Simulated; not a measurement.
# Optical mass, zero of ε₁ and infrared reflectivity of tetragonal WSi₂ from its computed plasma energy

I want to know how a crystal of tetragonal tungsten disilicide treats infrared light: how much it reflects, how thick a layer must be to stop the rest, and where the metallic response gives out. The absorbed share also fixes the thermal emission of an opaque piece at the same wavelength, direction and polarisation. I have a full computed dielectric function, and I want to see whether two of its numbers, the intraband plasma energy and the interband background, are enough to reproduce it by hand.

The field lies along $z$, which I take as the tetragonal axis. Light is transverse, so at normal incidence it enters through a face that contains this axis, and I call the depth $x$.

## Intraband response

I start from the Boltzmann equation with a single relaxation time $\tau$, for fields varying as $e^{-i\omega t}$. One constant $\tau$ for all states is the crudest assumption here; I make it because the full calculation does the same. Then

$$\sigma(\omega)=\frac{\varepsilon_0\omega_D^2\tau}{1-i\omega\tau},\qquad \omega_D^2=\frac{e^2}{4\pi^3\varepsilon_0}\sum_b\int v_{z}^2\,\delta(\mathcal E_{b\mathbf k}-E_F)\,d^3k ,$$

with both spins counted. Only states at the Fermi surface enter, weighted by their squared velocity along the field.

Adding $i\sigma/\varepsilon_0\omega$ to the interband part gives

$$\varepsilon(\omega)=\varepsilon_b-\frac{\omega_D^2}{\omega^2+i\omega/\tau}.$$

I freeze $\varepsilon_b$ at its zero-frequency value and drop interband absorption. This is reasonable while the photon energy stays well below the strong interband transitions.

| quantity | symbol | value | unit | origin |
| --- | --- | --- | --- | --- |
| volume of the cell | $V$ | 40.44 | Å³ | from the cell |
| valence electrons in the cell: 1 W × 6 + 2 Si × 4 | $N$ | 14 | – | counted from the periodic table |
| origin of the cell | $\text{cell}$ | measured (diffraction) | – | structure |
| k-point mesh of the sum over transitions (the ground-state density came from a 13×13×13 mesh) | $\mathbf{k}$ | 16×16×16 | – | setting of the run |
| intraband (Drude) plasma energy from the Fermi-surface average of the band velocities | $\hbar\omega_D$ | 3.020 | eV | computed [1] |
| interband part of ε₁ at zero frequency (vacuum's 1 included) | $\varepsilon_b$ | 27.73 | – | computed [1] |
| damping ħ/τ assumed in the calculation | $\Gamma$ | 0.1 | eV | setting of the run |
| photon energy | $E$ | 0.3 | eV | chosen condition |
| interband part of ε₁ at that energy | $\varepsilon_b(E)$ | 28.08 | – | computed [1] |
| interband part of ε₁ at the computed zero of ε₁ | $\varepsilon_b(E_0)$ | 28.95 | – | computed [1] |
| smearing of the occupations | $\sigma_{occ}$ | 0.05 | eV | setting of the run |
| interband part of ε₂ at the chosen energy | $\varepsilon_2^{ib}$ | 0.020 | – | computed [1] |

[1] Computed: unnamed code, DFT, LDA, plane-wave PAW, default files, scalar-relativistic, independent-particle optical response without local fields.

Constants: $\hbar^2/2m_0$ = 3.81 eV Å²; $e^2/4\pi\varepsilon_0$ = 14.4 eV Å; $\hbar$ = 6.5821×10⁻¹⁶ eV s; $hc$ = 1239.8 eV nm.

The cell is a measured one; starting structures of one or more of the runs came from the Crystallography Open Database.

## Optical mass

The mass is defined by $\omega_D^2=n_e e^2/(\varepsilon_0 m_{opt})$, so I must choose which electrons to count. I take all valence electrons:

$$n_e=\frac{N}{V}=\frac{14}{40.44\ \text{Å}^3}=0.3462\ \text{Å}^{-3}.$$

If they were free, their plasma energy would be

$$\hbar\omega_p=\sqrt{8\pi n_e\,\frac{e^2}{4\pi\varepsilon_0}\,\frac{\hbar^2}{2m_0}}=\sqrt{8\pi\times0.3462\times14.4\times3.81}\ \text{eV}=21.85\ \text{eV},$$

and therefore

$$\frac{m_{opt}}{m_0}=\left(\frac{\omega_p}{\omega_D}\right)^2=\left(\frac{21.85}{3.020}\right)^2=52.3 .$$

No carrier in this crystal need be that heavy. Most of the counted electrons sit in filled bands and carry no intraband current. Only the ratio $n_e/m_{opt}$ is fixed, and about 0.27 electron per cell with the free mass would give the same response.

## Where ε₁ passes through zero

The assumed damping corresponds to

$$\tau=\frac{\hbar}{\Gamma}=\frac{6.5821\times10^{-16}\ \text{eV s}}{0.1\ \text{eV}}=6.58\ \text{fs}.$$

Setting the real part of $\varepsilon$ to zero gives

$$E_s=\sqrt{\frac{(\hbar\omega_D)^2}{\varepsilon_b}-\Gamma^2}=\sqrt{\frac{3.020^2}{27.73}-0.1^2}\ \text{eV}=\sqrt{0.3289-0.0100}\ \text{eV}=0.565\ \text{eV}.$$

The large background pulls the zero far below $\hbar\omega_D$ itself.

## Reflection and penetration at 0.3 eV

This photon energy, a wavelength of about 4.1 µm, lies below the zero, so I expect a good mirror. The two parts of $\varepsilon$ are

$$\varepsilon_1=\varepsilon_b-\frac{(\hbar\omega_D)^2}{E^2+\Gamma^2}=27.73-\frac{3.020^2}{0.3^2+0.1^2}=-63.47,$$

$$\varepsilon_2=\frac{(\hbar\omega_D)^2\,\Gamma}{E(E^2+\Gamma^2)}=\frac{3.020^2\times0.1}{0.3\times0.1000}=30.40 .$$

The interband part of $\varepsilon_2$ at this energy is computed as 0.020, so dropping it was harmless. With $n+i\kappa=\sqrt{\varepsilon}$,

$$|\varepsilon|=\sqrt{63.47^2+30.40^2}=70.375,$$

$$\kappa=\sqrt{\frac{|\varepsilon|-\varepsilon_1}{2}}=\sqrt{\frac{70.375+63.47}{2}}=8.181,\qquad n=\frac{\varepsilon_2}{2\kappa}=\frac{30.40}{2\times8.181}=1.858 .$$

For a flat face on a crystal much thicker than the penetration depth, Fresnel's formula gives the absorbed share

$$1-R=\frac{4n}{(n+1)^2+\kappa^2}=\frac{4\times1.858}{2.858^2+8.181^2}=0.0990,$$

so $R$ is about 0.90. The intensity falls as $\exp(-4\pi\kappa x/\lambda)$, with $\lambda=hc/E$, and reaches $1/e$ at

$$\delta=\frac{hc}{4\pi\kappa E}=\frac{1239.8\ \text{eV nm}}{4\pi\times8.181\times0.3\ \text{eV}}=40.2\ \text{nm}.$$

All this assumes that the current at a point follows the field at that point. An electron at a typical metallic velocity, roughly $10^6$ m/s, travels only about 7 nm in the time $\tau$. That is well short of $\delta$, so the local treatment is consistent with this damping. A much cleaner crystal would need a new check.

## Against the full calculation

| quantity | model | reference value | unit | model less reference |
| --- | --- | --- | --- | --- |
| first zero of ε₁, against the full computed dielectric function (frequency-dependent interband part) | 0.565 | 0.552 (a) | eV | +0.013 (+2.4 %) |
| ε₁ at the chosen energy | −63.47 | −63.11 (a) | – | −0.36 (−0.6 %) |
| absorbed share, against Fresnel's formula on the full ε | 0.0990 | 0.0997 (a) | – | −7.0×10⁻⁴ (−0.7 %) |
| penetration depth, from the full ε | 40.2 | 40.3 (a) | nm | −0.10 (−0.2 %) |

(a) Full calculation, as in [1].

The reference is the LDA dielectric function in the independent-particle approximation, without local fields. It contains the same $\omega_D$ and $\Gamma$ as my estimate, so the comparison tests only the frozen background and the neglect of interband absorption.

The frozen background explains the miss in the zero. At the computed zero $\varepsilon_b$ is 28.95, higher than my value by 1.22, or about 4 %. Since $E_s$ goes nearly as $\varepsilon_b^{-1/2}$, the zero must drop by about 2 %, which is the difference found.

At 0.3 eV the background has risen by only 0.35, which accounts for the difference in $\varepsilon_1$ to within rounding. It also makes $\kappa$ slightly smaller. At fixed $\varepsilon_2$ the index $n$ goes as $1/\kappa$, so $1-R$ goes roughly as $\kappa^{-3}$, and this yields most of its small deficit. The smaller $\kappa$ also lengthens the penetration depth, by the 0.10 nm seen in the table.

So the two numbers, together with the assumed $\Gamma$, are enough to reproduce the four compared quantities to better than three per cent.

## How far I trust it for the real crystal

The absorbed share is the weakest result, because $\Gamma$ was assumed. Real scattering depends on temperature, purity and frequency. Halving $\Gamma$ would nearly halve $1-R$, yet shorten $\delta$ by only a few per cent. I therefore trust "a good mirror, opaque within a few hundred nanometres" much more than the figure for the loss.

The other doubt is $\omega_D$. Its numerical error is not the concern: the full calculation puts that of the intraband weight $\omega_D^2$ at only about half a per cent. But spin–orbit coupling, strong in tungsten, was left out; it can open gaps where bands cross near the Fermi level and turn intraband weight into low-energy interband absorption. How large that effect is here, this calculation cannot say. As a measure of the sensitivity, a change of ten per cent in $\omega_D$ would move $E_s$ by about ten per cent, $m_{opt}$ by about twenty, and $\delta$ by noticeably more than ten, because $\varepsilon_b$ cancels part of the Drude term.

## A neighbouring quantity

The same conductivity at zero frequency gives the direct-current resistivity along $z$. Measured on a single crystal, it would fix the product $\omega_D^2\tau$ and so, with the computed $\omega_D$, test the assumed damping. If the infrared loss of the same crystal then called for a different $\tau$, the single constant relaxation time and the computed $\omega_D$ would be the first suspects, followed by absorption that the model leaves out.

The run (SCF and optical response, LDA, Si2W, 3 atoms, k-mesh 13×13×13, cutoff 420 eV, dense mesh 16×16×16) took 61 s on 4 threads of Intel Xeon 6975P-C (Granite Rapids), shared host.
